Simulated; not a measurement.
# Collinear magnetic orders of Dy in R-3m, not its usual structure

A self-consistent run ends on one state, which hangs on the start. Several orders of Dy in R-3m, not its usual structure are therefore started and their energies compared.

Method: PBE with U = 6 eV on Dy f; plane-wave spin-polarised DFT, collinear, default PAW files, self-consistent single point.

Most raw output is cut from this account.

This is not the structure that Dy takes at ambient pressure and room temperature (hexagonal, No. 194); it is a model or a phase of other conditions.

In doubt: a part-filled 4f shell, where there is one, can sit in one of many states (steps 2, 7), so energies may not be the lowest and differences between runs may mislead.

## (1) The structure

The structure is trigonal, space group R-3m (No. 166). The conventional cell has a = 3.587 Å, b = 3.587 Å, c = 25.543 Å, α = 90.00°, β = 90.00°, γ = 120.00°. Nearest to Dy lie 12 Dy at 3.52 to 3.59 Å. Nearest to Dy lie 12 Dy at 3.51 to 3.59 Å.

## (2) Start 1: ferro +++

A self-consistent run from these starting moments shows which magnetic state they lead to.

All moments start parallel, the simplest order.

input.yaml

```yaml
crystal:
  lattice:
    - [1.7933365498, 1.0353833398, 8.5143063909]
    - [-1.7933365498, 1.0353833398, 8.5143063909]
    - [0.0, -2.0707666795, 8.5143063909]
  atoms:
    - { symbol: Dy, position: [0.0, 0.0, 0.0], spin: 5.0 }
    - { symbol: Dy, position: [0.22202633, 0.22202633, 0.22202633], spin: 5.0 }
    - { symbol: Dy, position: [0.77797367, 0.77797367, 0.77797367], spin: 5.0 }
magnetization:
  spin_polarized: true
kpoints:
  mp_grid: { grid: [12, 12, 12] }
hamiltonian:
  xc: pbe
  hubbard: { sites: [{ species: Dy, l: f, u_eff: 6.0 }] }
scf:
  occupations: { method: fermi_dirac, width: 0.15 }
  lower_state_search: "off"
checkpoint:
  write: ground.run
  compress: false
  write_wavefunctions: false
  write_every: 100000
```

Launch:

```sh
$ dft run input.yaml --threads 2 --pin off --max-ram 5120MiB --backend cpu --events-out ev --progress --plain --runs-dir out
```

Elapsed: 3.8 min, on 2 threads of Arm Neoverse V2, shared host; peak memory 1.4 GiB.

Site moment by atom:

```tsv
atom	site moment (μB)
Dy1	4.25
Dy2	5.28
Dy3	5.28
```

The run ends ferromagnetic, with moments up to 5.28 μB.

## (3) Run 2 (antiferro q=(0,1/2,1/2) +−+−−+)

Wavevectors q are in fractions of the reciprocal vectors of the first cell as typed.

Now an order with opposed moments, at the same cutoff and smearing.

This order needs a doubled cell of 6 atoms.

input.yaml, the sections that differ from step 2:

```yaml
crystal:
  lattice:
    - [1.7933365498, 1.0353833398, 8.5143063909]
    - [-3.5866730996, 2.0707666796, 17.0286127818]
    - [-1.7933365498, -1.0353833397, 17.0286127818]
  atoms:
    - { symbol: Dy, position: [0.0, 0.0, 0.0], spin: 5.0 }
    - { symbol: Dy, position: [0.0, 0.5, 0.0], spin: -5.0 }
    - { symbol: Dy, position: [0.22202633, 0.0, 0.22202633], spin: 5.0 }
    - { symbol: Dy, position: [0.22202633, 0.5, 0.22202633], spin: -5.0 }
    - { symbol: Dy, position: [0.77797367, 0.0, 0.77797367], spin: -5.0 }
    - { symbol: Dy, position: [0.77797367, 0.5, 0.77797367], spin: 5.0 }
kpoints:
  mp_grid: { grid: [12, 6, 12] }
# magnetization, hamiltonian, scf, checkpoint: as in step 2
```

Elapsed: 0.83 s, on 2 threads; peak memory 0.33 GiB.

The program refused the input before any cycle.

The program's message: “Error: memory limit exceeded: the `scf loop` phase of `preliminary scf` needs 5.23 GiB against the run's memory maximum of 5.00 GiB; largest carriers: wavefunctions 2.59 GiB, hubbard atomic tables 1.4 …”

The program's reason: memory limit exceeded: the `scf loop` phase of `preliminary scf` needs 5.23 GiB against the run's memory maximum of 5.00 GiB.

## (4) Run 3 (antiferro q=(0,0,1/2) +−−++−)

The cell is doubled to 6 atoms to hold this order.

input.yaml, the sections that differ from step 3:

```yaml
crystal:
  lattice:
    - [1.7933365498, 1.0353833398, 8.5143063909]
    - [-1.7933365498, 1.0353833398, 8.5143063909]
    - [0.0, -4.141533359, 17.0286127818]
  atoms:
    - { symbol: Dy, position: [0.0, 0.0, 0.0], spin: 5.0 }
    - { symbol: Dy, position: [0.0, 0.0, 0.5], spin: -5.0 }
    - { symbol: Dy, position: [0.22202633, 0.22202633, 0.111013165], spin: -5.0 }
    - { symbol: Dy, position: [0.22202633, 0.22202633, 0.611013165], spin: 5.0 }
    - { symbol: Dy, position: [0.77797367, 0.77797367, 0.388986835], spin: 5.0 }
    - { symbol: Dy, position: [0.77797367, 0.77797367, 0.888986835], spin: -5.0 }
kpoints:
  mp_grid: { grid: [12, 12, 6] }
# magnetization, hamiltonian, scf, checkpoint: as in step 3
```

Run time: 4.7 min. Hardware: 2 threads; peak memory 4.7 GiB.

Residual by cycle:

cycle, log10 residual and a bar from the least value:
```
        1        2.3 ############
        2        2.7 ####################
        3        2.4 ##############
        4        2.4 ##############
        5        2.4 ################
        6        2.4 ###############
        8        1.6 
        9        2.4 ###############
       10        3.2 ##############################
       11        2.9 #########################
       12        3.2 ##############################
       13        3.1 ############################
```

The run was cut off at its time limit.

After 13 cycles the residual stands at 1210.

## (5) Order 4, typed as antiferro q=(0,0,1/2) +−+−−+

This order needs a doubled cell of 6 atoms.

input.yaml, the sections that differ from step 4:

```yaml
crystal:
  lattice:
    - [1.7933365498, 1.0353833398, 8.5143063909]
    - [-1.7933365498, 1.0353833398, 8.5143063909]
    - [0.0, -4.141533359, 17.0286127818]
  atoms:
    - { symbol: Dy, position: [0.0, 0.0, 0.0], spin: 5.0 }
    - { symbol: Dy, position: [0.0, 0.0, 0.5], spin: -5.0 }
    - { symbol: Dy, position: [0.22202633, 0.22202633, 0.111013165], spin: 5.0 }
    - { symbol: Dy, position: [0.22202633, 0.22202633, 0.611013165], spin: -5.0 }
    - { symbol: Dy, position: [0.77797367, 0.77797367, 0.388986835], spin: -5.0 }
    - { symbol: Dy, position: [0.77797367, 0.77797367, 0.888986835], spin: 5.0 }
# magnetization, kpoints, hamiltonian, scf, checkpoint: as in step 4
```

Elapsed: 4.7 min, on 2 threads; peak memory 4.7 GiB.

Residual by cycle:

cycle, log10 residual and a bar:
```
        1        2.3 #######################
        2        2.6 ###########################
        4        2.4 ########################
        5        2.4 #########################
        6        2.9 ##############################
        7        1.8 ##################
        9        0.3 
       10        2.2 #######################
       11        2.4 #########################
       12        2.6 ###########################
       14        2.5 ##########################
       15        2.5 ##########################
```

The run was cut off at its time limit.

After 15 cycles the residual stands at 335.

## (6) Order 5, typed as antiferro q=(0,1/2,1/2) +−−+−+

This order needs a doubled cell of 6 atoms.

input.yaml, the sections that differ from step 5:

```yaml
crystal:
  lattice:
    - [1.7933365498, 1.0353833398, 8.5143063909]
    - [-3.5866730996, 2.0707666796, 17.0286127818]
    - [-1.7933365498, -1.0353833397, 17.0286127818]
  atoms:
    - { symbol: Dy, position: [0.0, 0.0, 0.0], spin: 5.0 }
    - { symbol: Dy, position: [0.0, 0.5, 0.0], spin: -5.0 }
    - { symbol: Dy, position: [0.22202633, 0.0, 0.22202633], spin: -5.0 }
    - { symbol: Dy, position: [0.22202633, 0.5, 0.22202633], spin: 5.0 }
    - { symbol: Dy, position: [0.77797367, 0.0, 0.77797367], spin: -5.0 }
    - { symbol: Dy, position: [0.77797367, 0.5, 0.77797367], spin: 5.0 }
kpoints:
  mp_grid: { grid: [12, 6, 12] }
# magnetization, hamiltonian, scf, checkpoint: as in step 5
```

Run time: 0.74 s. Hardware: 2 threads; peak memory 0.33 GiB.

The program refused the input before any cycle.

The program's message: “Error: memory limit exceeded: the `scf loop` phase of `preliminary scf` needs 5.24 GiB against the run's memory maximum of 5.00 GiB; largest carriers: wavefunctions 2.59 GiB, hubbard atomic tables 1.4 …”

The program's reason: memory limit exceeded: the `scf loop` phase of `preliminary scf` needs 5.24 GiB against the run's memory maximum of 5.00 GiB.

## (7) Run 6 (antiferro q=(1/2,1/2,1/2) +−+−−+)

The density is converged from the given moments; the state reached depends on that start.

The cell is doubled to 6 atoms to hold this order.

input.yaml, the sections that differ from step 6:

```yaml
crystal:
  lattice:
    - [3.5866730996, 2.0707666796, 17.0286127818]
    - [0.0, 2.0707666796, 17.0286127818]
    - [1.7933365498, -1.0353833397, 17.0286127818]
  atoms:
    - { symbol: Dy, position: [0.0, 0.0, 0.0], spin: 5.0 }
    - { symbol: Dy, position: [0.5, 0.0, 0.0], spin: -5.0 }
    - { symbol: Dy, position: [0.888986835, 0.22202633, 0.22202633], spin: 5.0 }
    - { symbol: Dy, position: [0.388986835, 0.22202633, 0.22202633], spin: -5.0 }
    - { symbol: Dy, position: [0.611013165, 0.77797367, 0.77797367], spin: -5.0 }
    - { symbol: Dy, position: [0.111013165, 0.77797367, 0.77797367], spin: 5.0 }
kpoints:
  mp_grid: { grid: [6, 12, 12] }
# magnetization, hamiltonian, scf, checkpoint: as in step 6
```

Run time: 3.9 min. Hardware: 2 threads; peak memory 2.5 GiB.

The run ends antiferromagnetic, with moments up to 5.22 μB, 89.6 meV an atom below the first run in free energy.

## (8) The states side by side

Lowest of the starts tried; no proof of the ground state. Ranking, by row:

```tsv
typed order	final state	order kept	energy over the lowest (meV an atom)	energy (meV a magnetic atom)	largest moment (μB)	net moment (μB a cell)	atoms
antiferro q=(1/2,1/2,1/2) +-+--+	antiferromagnetic	yes	0	0	5.216	0	6
ferro +++	ferromagnetic	yes	89.63	89.63	5.284	15.28	3
```

## (9) Outcome

- lowest state found: antiferromagnetic (typed antiferro q=(1/2,1/2,1/2) +−+−−+)
- largest site moment in that state: 5.22 μB
- net moment a cell in that state: 0 μB
- next state: ferromagnetic, 89.6 meV a magnetic atom higher

Of the runs that finished, the antiferromagnetic state from the start «antiferro q=(1/2,1/2,1/2) +−+−−+» lies lowest, with moments up to 5.22 μB, 90 meV a magnetic atom below the next, a ferromagnetic state. Not in the ranking, since the run did not finish: «antiferro q=(0,1/2,1/2) +−+−−+», «antiferro q=(0,0,1/2) +−−++−», «antiferro q=(0,0,1/2) +−+−−+» and «antiferro q=(0,1/2,1/2) +−−+−+».

To bear in mind: Only free energies at a smearing of 0.15 eV are compared; with states at the Fermi level the differences shift at zero width. Only 2 distinct collinear end states were compared; further patterns, canted and longer-period orders are not in the ranking. The cell is a computed entry of a database, at its computed volume; whether it is the phase that this substance takes at low temperature was not checked, so the results belong to this structure alone. The program's own search for lower states was off in the run that this rests on. Open f shells have many stationary orbital fillings and no spin–orbit coupling acts here, so the state need not be the lowest and spin-only moments miss the orbital part.

[Logs and program files are shortened in this print: banners, set-up blocks, solver, clock and traceback lines can be left out without a mark of their own.]

[Logs are printed without paths, hosts, clocks, repeated set-up lines and the standing remarks that a program may print on its own settings, such as how far it seeks lower states.]

[Hosts, paths, dates, database ids (printed as entryN), source tags and the programs' standing remarks are cut or masked in the printed files.]

[Where a cell is said to come from a database of computed structures, the database is the Materials Project.]
